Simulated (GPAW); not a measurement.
# Energy-loss spectra of ZrC at finite momentum

What would EELS show for ZrC at finite q? The cell comes from an older database entry, whose edges can differ from later determinations, mostly by under a per cent.

Method: DFT, revPBE, plane-wave PAW (GPAW data sets), scalar-relativistic, RPA, finite momentum transfer, in GPAW 26.7.0.

Most raw output is cut from this account.

The database entry behind the starting cell differs from later determinations by our own check (an axis about 0.7 % long against later determinations), so it need not match the best structure at ambient conditions.

### Step 1. The starting structure

The structure is cubic, space group Fm-3m (No. 225). The conventional cell has a = 4.730 Å, b = 4.730 Å, c = 4.730 Å, α = 90.00°, β = 90.00°, γ = 90.00°. Nearest to Zr lie 6 C at 2.37 Å. Nearest to C lie 6 Zr at 2.37 Å. Farther neighbours are not listed.

As a file:

```cif
data_structure
_symmetry_space_group_name_H-M 'P 1'
_symmetry_Int_Tables_number 1
_cell_length_a 3.3446
_cell_length_b 3.3446
_cell_length_c 3.3446
_cell_angle_alpha 60.000
_cell_angle_beta 60.000
_cell_angle_gamma 60.000
_cell_volume 26.46
loop_
_atom_site_label
_atom_site_type_symbol
_atom_site_fract_x
_atom_site_fract_y
_atom_site_fract_z
_atom_site_occupancy
Zr1 Zr 0.50000 0.50000 0.50000 1
C2 C 0.00000 0.00000 0.00000 1
```

### Step 2. Ground state

The self-consistent density comes first; it also tells whether there is a gap, which decides the occupations and the need for a Drude term.

This step: DFT, revPBE, plane-wave PAW (GPAW data sets), scalar-relativistic, ground state (GPAW 26.7.0).

gs.py

```python
from ase import Atoms
from ase.dft.bandgap import bandgap
from gpaw import GPAW, PW, FermiDirac

atoms = Atoms(['Zr', 'C'],
              cell=[[0.00000000, 2.36500000, 2.36500000],
                    [2.36500000, 0.00000000, 2.36500000],
                    [2.36500000, 2.36500000, 0.00000000]],
              scaled_positions=[[0.50000000, 0.50000000, 0.50000000],
                                [0.00000000, 0.00000000, 0.00000000]],
              pbc=[True, True, True])
atoms.calc = GPAW(mode=PW(400), xc='revPBE', kpts={'size': (8, 8, 8), 'gamma': True},
                  occupations=FermiDirac(0.05), maxiter=150, txt='gs.txt')
print('energy (eV)', atoms.get_potential_energy())
print('Fermi level (eV)', atoms.calc.get_fermi_level())
print('valence electrons', atoms.calc.get_number_of_electrons())
print('gap (eV)', bandgap(atoms.calc, output=None)[0])
print('direct gap (eV)', bandgap(atoms.calc, direct=True, output=None)[0])
atoms.calc.write('gs.gpw')
```

The run is started by

```bash
$ OMP_NUM_THREADS=1 python gs.py
```

Elapsed: 4.2 s, on 1 thread of Arm Neoverse V2, shared host; peak memory 0.13 GiB.

Read-outs, printed or worked out from the files:

```
energy       : -17.51 eV
Fermi energy : 10.27 eV
electrons    : 16
```

There are states at the Fermi level within the smearing, so the occupations stay smeared.

### Step 3. Bands for the response

The response needs many more empty bands than the density does.

This step: DFT, revPBE, plane-wave PAW (GPAW data sets), scalar-relativistic, bands at fixed density (GPAW 26.7.0).

nscf.py

```python
from ase.dft.bandgap import bandgap
from gpaw import GPAW, FermiDirac

calc = GPAW('gs.gpw').fixed_density(kpts={'size': (16, 16, 16), 'gamma': True}, nbands=30, convergence={'bands': 24},
                                    occupations=FermiDirac(0.05), txt='nscf.txt')
print('gap (eV)', bandgap(calc, output=None)[0])
print('direct gap (eV)', bandgap(calc, direct=True, output=None)[0])
print('top band over the Fermi level (eV)', min(calc.get_eigenvalues(kpt=k)[23] for k in range(len(calc.get_ibz_k_points()))) - calc.get_fermi_level())
calc.write('full.gpw', mode='all')
```

The run is started by

```bash
$ OMP_NUM_THREADS=1 python nscf.py
```

Wall time 23 s (1 thread); peak memory 0.18 GiB.

### Step 4. Loss at finite momentum

At finite momentum transfer the loss function −Im 1/ε shows plasmons and single-particle transitions.

This step: DFT, revPBE, plane-wave PAW (GPAW data sets), scalar-relativistic, RPA, finite momentum transfer (GPAW 26.7.0).

eels.py

```python
import numpy as np
from gpaw.response.df import DielectricFunction

df = DielectricFunction('full.gpw', frequencies={'type': 'nonlinear', 'domega0': 0.03, 'omega2': 8},
                        ecut=30,
                        eta=0.1,
                        nbands=24,
                        txt='df.txt')
for i, q_c in enumerate([[0.0625000000, 0.0625000000, 0.0625000000], [0.1250000000, 0.1250000000, 0.1250000000], [0.1875000000, 0.1875000000, 0.1875000000], [0.3750000000, 0.3750000000, 0.3750000000], [0.5000000000, 0.5000000000, 0.5000000000]]):
    df.get_eels_spectrum(xc='RPA', q_c=np.array(q_c), filename=f'eels_{i}.csv')
```

The run is started by

```bash
$ OMP_NUM_THREADS=1 python eels.py
```

It took 41 s on 1 thread; peak memory 0.22 GiB.

Read-outs, printed or worked out from the files:

| Property | Result |
| --- | --- |
| centre of weight of the strongest loss peak in the window | 21.10 eV |

The loss function −Im 1/ε(q,E) has structure finer than the step of the table below, so its rows give means over 1 eV, whole bins alone (the curve runs from 0 to 26.9 eV). Peaks (eV: height): q = 0.14 Å⁻¹ 14.9: 0.871, 20.2: 2.65, 23.4: 2.16; q = 0.29 Å⁻¹ 19.9: 2.19, 23.3: 1.86; q = 0.43 Å⁻¹ 20.1: 1.94, 23.4: 1.70; q = 0.86 Å⁻¹ 12.9: 0.801, 19.8: 1.32, 23.4: 1.45; q = 1.15 Å⁻¹ 13.6: 0.627, 19.7: 1.19, 24.2: 1.01.

The momentum lies along (0.58, 0.58, 0.58); shown as far as the bands summed reach, 27 eV; sum at mesh points, not converged in k. Loss function −Im 1/ε(q,E) against energy loss; means over each step:

| energy loss (eV) | q = 0.14 Å⁻¹ | q = 0.29 Å⁻¹ | q = 0.43 Å⁻¹ | q = 0.86 Å⁻¹ | q = 1.15 Å⁻¹ |
| --- | --- | --- | --- | --- | --- |
| 1 | 0.0284 | 0.0195 | 0.0102 | 0.00112 | 9.6e-4 |
| 2 | 0.0571 | 0.0463 | 0.0329 | 0.00749 | 0.00469 |
| 3 | 0.0777 | 0.0718 | 0.0656 | 0.0331 | 0.0349 |
| 4 | 0.0843 | 0.0819 | 0.0786 | 0.0620 | 0.0454 |
| 5 | 0.102 | 0.0904 | 0.0861 | 0.0942 | 0.0803 |
| 6 | 0.110 | 0.112 | 0.108 | 0.115 | 0.132 |
| 7 | 0.134 | 0.133 | 0.131 | 0.128 | 0.157 |
| 8 | 0.140 | 0.145 | 0.158 | 0.152 | 0.157 |
| 9 | 0.184 | 0.183 | 0.180 | 0.174 | 0.143 |
| 10 | 0.156 | 0.153 | 0.151 | 0.160 | 0.164 |
| 11 | 0.176 | 0.177 | 0.176 | 0.213 | 0.261 |
| 12 | 0.327 | 0.355 | 0.369 | 0.402 | 0.342 |
| 13 | 0.540 | 0.572 | 0.637 | 0.726 | 0.591 |
| 14 | 0.676 | 0.644 | 0.644 | 0.561 | 0.502 |
| 15 | 0.808 | 0.639 | 0.527 | 0.377 | 0.332 |
| 16 | 0.567 | 0.521 | 0.512 | 0.419 | 0.355 |
| 17 | 0.673 | 0.671 | 0.708 | 0.595 | 0.490 |
| 18 | 0.869 | 0.881 | 0.894 | 0.820 | 0.704 |
| 19 | 1.35 | 1.21 | 1.18 | 0.920 | 0.815 |
| 20 | 2.38 | 2.06 | 1.78 | 1.19 | 1.06 |
| 21 | 1.92 | 1.75 | 1.62 | 0.978 | 0.779 |
| 22 | 1.55 | 1.49 | 1.44 | 1.13 | 0.705 |
| 23 | 1.66 | 1.61 | 1.56 | 1.32 | 0.870 |
| 24 | 1.40 | 1.32 | 1.36 | 1.26 | 0.902 |
| 25 | 0.544 | 0.631 | 0.722 | 0.775 | 0.691 |
| 26 | 0.442 | 0.537 | 0.566 | 0.664 | 0.585 |

### Step 5. Loss with ALDA

The adiabatic LDA kernel adds short-range exchange and correlation to the response; in crystals it binds no excitons.

This step: DFT, revPBE, plane-wave PAW (GPAW data sets), scalar-relativistic, linear-response TDDFT with the ALDA kernel, finite momentum transfer (GPAW 26.7.0).

eels.py

```python
import numpy as np
from gpaw.response.df import DielectricFunction

df = DielectricFunction('full.gpw', frequencies={'type': 'nonlinear', 'domega0': 0.03, 'omega2': 8},
                        ecut=30,
                        eta=0.1,
                        nbands=24,
                        txt='df.txt')
for i, q_c in enumerate([[0.0000000000, 0.0000000000, 0.2500000000], [0.0000000000, 0.0000000000, 0.5000000000]]):
    df.get_eels_spectrum(xc='ALDA', q_c=np.array(q_c), filename=f'eels_{i}.csv')
```

The run is started by

```bash
$ OMP_NUM_THREADS=1 python eels.py
```

Elapsed: 16 s, on 1 thread; peak memory 0.28 GiB.

The loss function −Im 1/ε(q,E) has structure finer than the step of the table below, so its rows give means over 1 eV, whole bins alone (the curve runs from 0 to 26.9 eV). Peaks (eV: height): q = 0.58 Å⁻¹ 13.0: 0.767, 19.8: 1.80; q = 1.15 Å⁻¹ 12.8: 0.717, 19.7: 1.43, 24.2: 1.03.

The momentum lies along (0.58, 0.58, -0.58); shown as far as the bands summed reach, 27 eV; sum at mesh points, not converged in k. The loss function −Im 1/ε(q,E) by energy loss; means over each step:

| energy loss (eV) | q = 0.58 Å⁻¹ | q = 1.15 Å⁻¹ |
| --- | --- | --- |
| 1 | 0.00323 | 0.00109 |
| 2 | 0.0248 | 0.00533 |
| 3 | 0.0556 | 0.0399 |
| 4 | 0.0782 | 0.0523 |
| 5 | 0.0925 | 0.0933 |
| 6 | 0.104 | 0.152 |
| 7 | 0.129 | 0.178 |
| 8 | 0.178 | 0.176 |
| 9 | 0.187 | 0.162 |
| 10 | 0.157 | 0.189 |
| 11 | 0.186 | 0.303 |
| 12 | 0.430 | 0.406 |
| 13 | 0.711 | 0.674 |
| 14 | 0.601 | 0.540 |
| 15 | 0.469 | 0.365 |
| 16 | 0.520 | 0.401 |
| 17 | 0.767 | 0.564 |
| 18 | 0.954 | 0.811 |
| 19 | 1.23 | 0.981 |
| 20 | 1.69 | 1.21 |
| 21 | 1.46 | 0.748 |
| 22 | 1.34 | 0.691 |
| 23 | 1.34 | 0.817 |
| 24 | 1.11 | 0.900 |
| 25 | 0.619 | 0.702 |
| 26 | 0.498 | 0.619 |

### Step 6. Outcome

* centre of weight of the strongest loss peak in the window (loss at finite momentum, q = 0.14 per Å): 21.1 eV

**Reading.** At q = 0.14 Å⁻¹ the loss function has distinct maxima near 14.9 eV, 20.1 eV and 23.4 eV. Heights and fine structure depend on the k-mesh and the broadening typed. The window ends at 27 eV, and stronger loss can lie above it. 

[Machine, clock and banner lines and Python warnings are left out of the logs.]

[Logs are printed without paths, hosts, clocks, repeated set-up lines and the standing remarks that a program may print on its own settings, such as how far it seeks lower states.]

[Hosts, paths, dates, database ids (printed as entryN), source tags and the programs' standing remarks are cut or masked in the printed files.]
